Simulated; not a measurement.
Computed results, one entry a study.

```cif
data_mose2
_symmetry_space_group_name_H-M 'P 1'
_symmetry_Int_Tables_number 1
_cell_length_a 3.2591
_cell_length_b 3.2591
_cell_length_c 18.2255
_cell_angle_alpha 90.000
_cell_angle_beta 90.000
_cell_angle_gamma 120.000
_cell_volume 167.65
loop_
_atom_site_label
_atom_site_type_symbol
_atom_site_fract_x
_atom_site_fract_y
_atom_site_fract_z
_atom_site_occupancy
Se1 Se 0.00000 0.00000 0.59116 1
Mo2 Mo 0.33333 0.66667 0.49994 1
Se3 Se 0.00000 0.00000 0.40872 1
_calc_subject 'Monolayer H-MoSe2, strain -1 %: surface electronic structure'
_calc_method 'DFT, PBEsol, plane-wave PAW, scalar-relativistic; PAW set soft_1'
_calc_program 'unnamed code'
_calc_settings_of_one_run 'cutoff 420 eV, 12×12×1 k-mesh, Fermi-Dirac occupations, smearing width 0.02 eV, photon energies (21.2, 40.8, 1486.7, 5414.7) eV, gaussian fwhm 0.6 eV, lorentzian fwhm at zero 0.1 eV, lorentzian slope 0.05 eV per eV, sample temperature 300 K, light linear, analyser angle 54.7 deg from the beam (unpolarised) or the polarisation (linear), emission gaussian fwhm 0.5 eV, emission angle 60 deg from the normal, DOS method Gaussian, spectral half width 0.15 eV, supercell matrix ([1, 0, 0], [0, 1, 0], [0, 0, 1]), paw, PAW set soft 1'
_calc_cost '2 runs, 12 s in all on 4 threads of Arm Neoverse V1, shared host (the runs of this entry)'
_calc_notes 'The program’s warnings: structure snapped to symmetry. The affinity uses the Kohn–Sham gap, which is too small, so the true affinity is lower and the true ionisation potential usually higher.'
_calc_ionisation_potential '5.35 eV'
_calc_electron_affinity_kohn_sham '3.74 eV'
```

[Logs are printed without paths, hosts, clocks, repeated set-up lines and the standing remarks that a program may print on its own settings, such as how far it seeks lower states.]

[Hosts, paths, dates, database ids (printed as entryN), source tags and the programs' standing remarks are cut or masked in the printed files.]

[Maps of the electrostatic potential energy from the program leave out the sawtooth potential of an applied field or a dipole correction, so their vacuum need not be flat; work functions include it.]
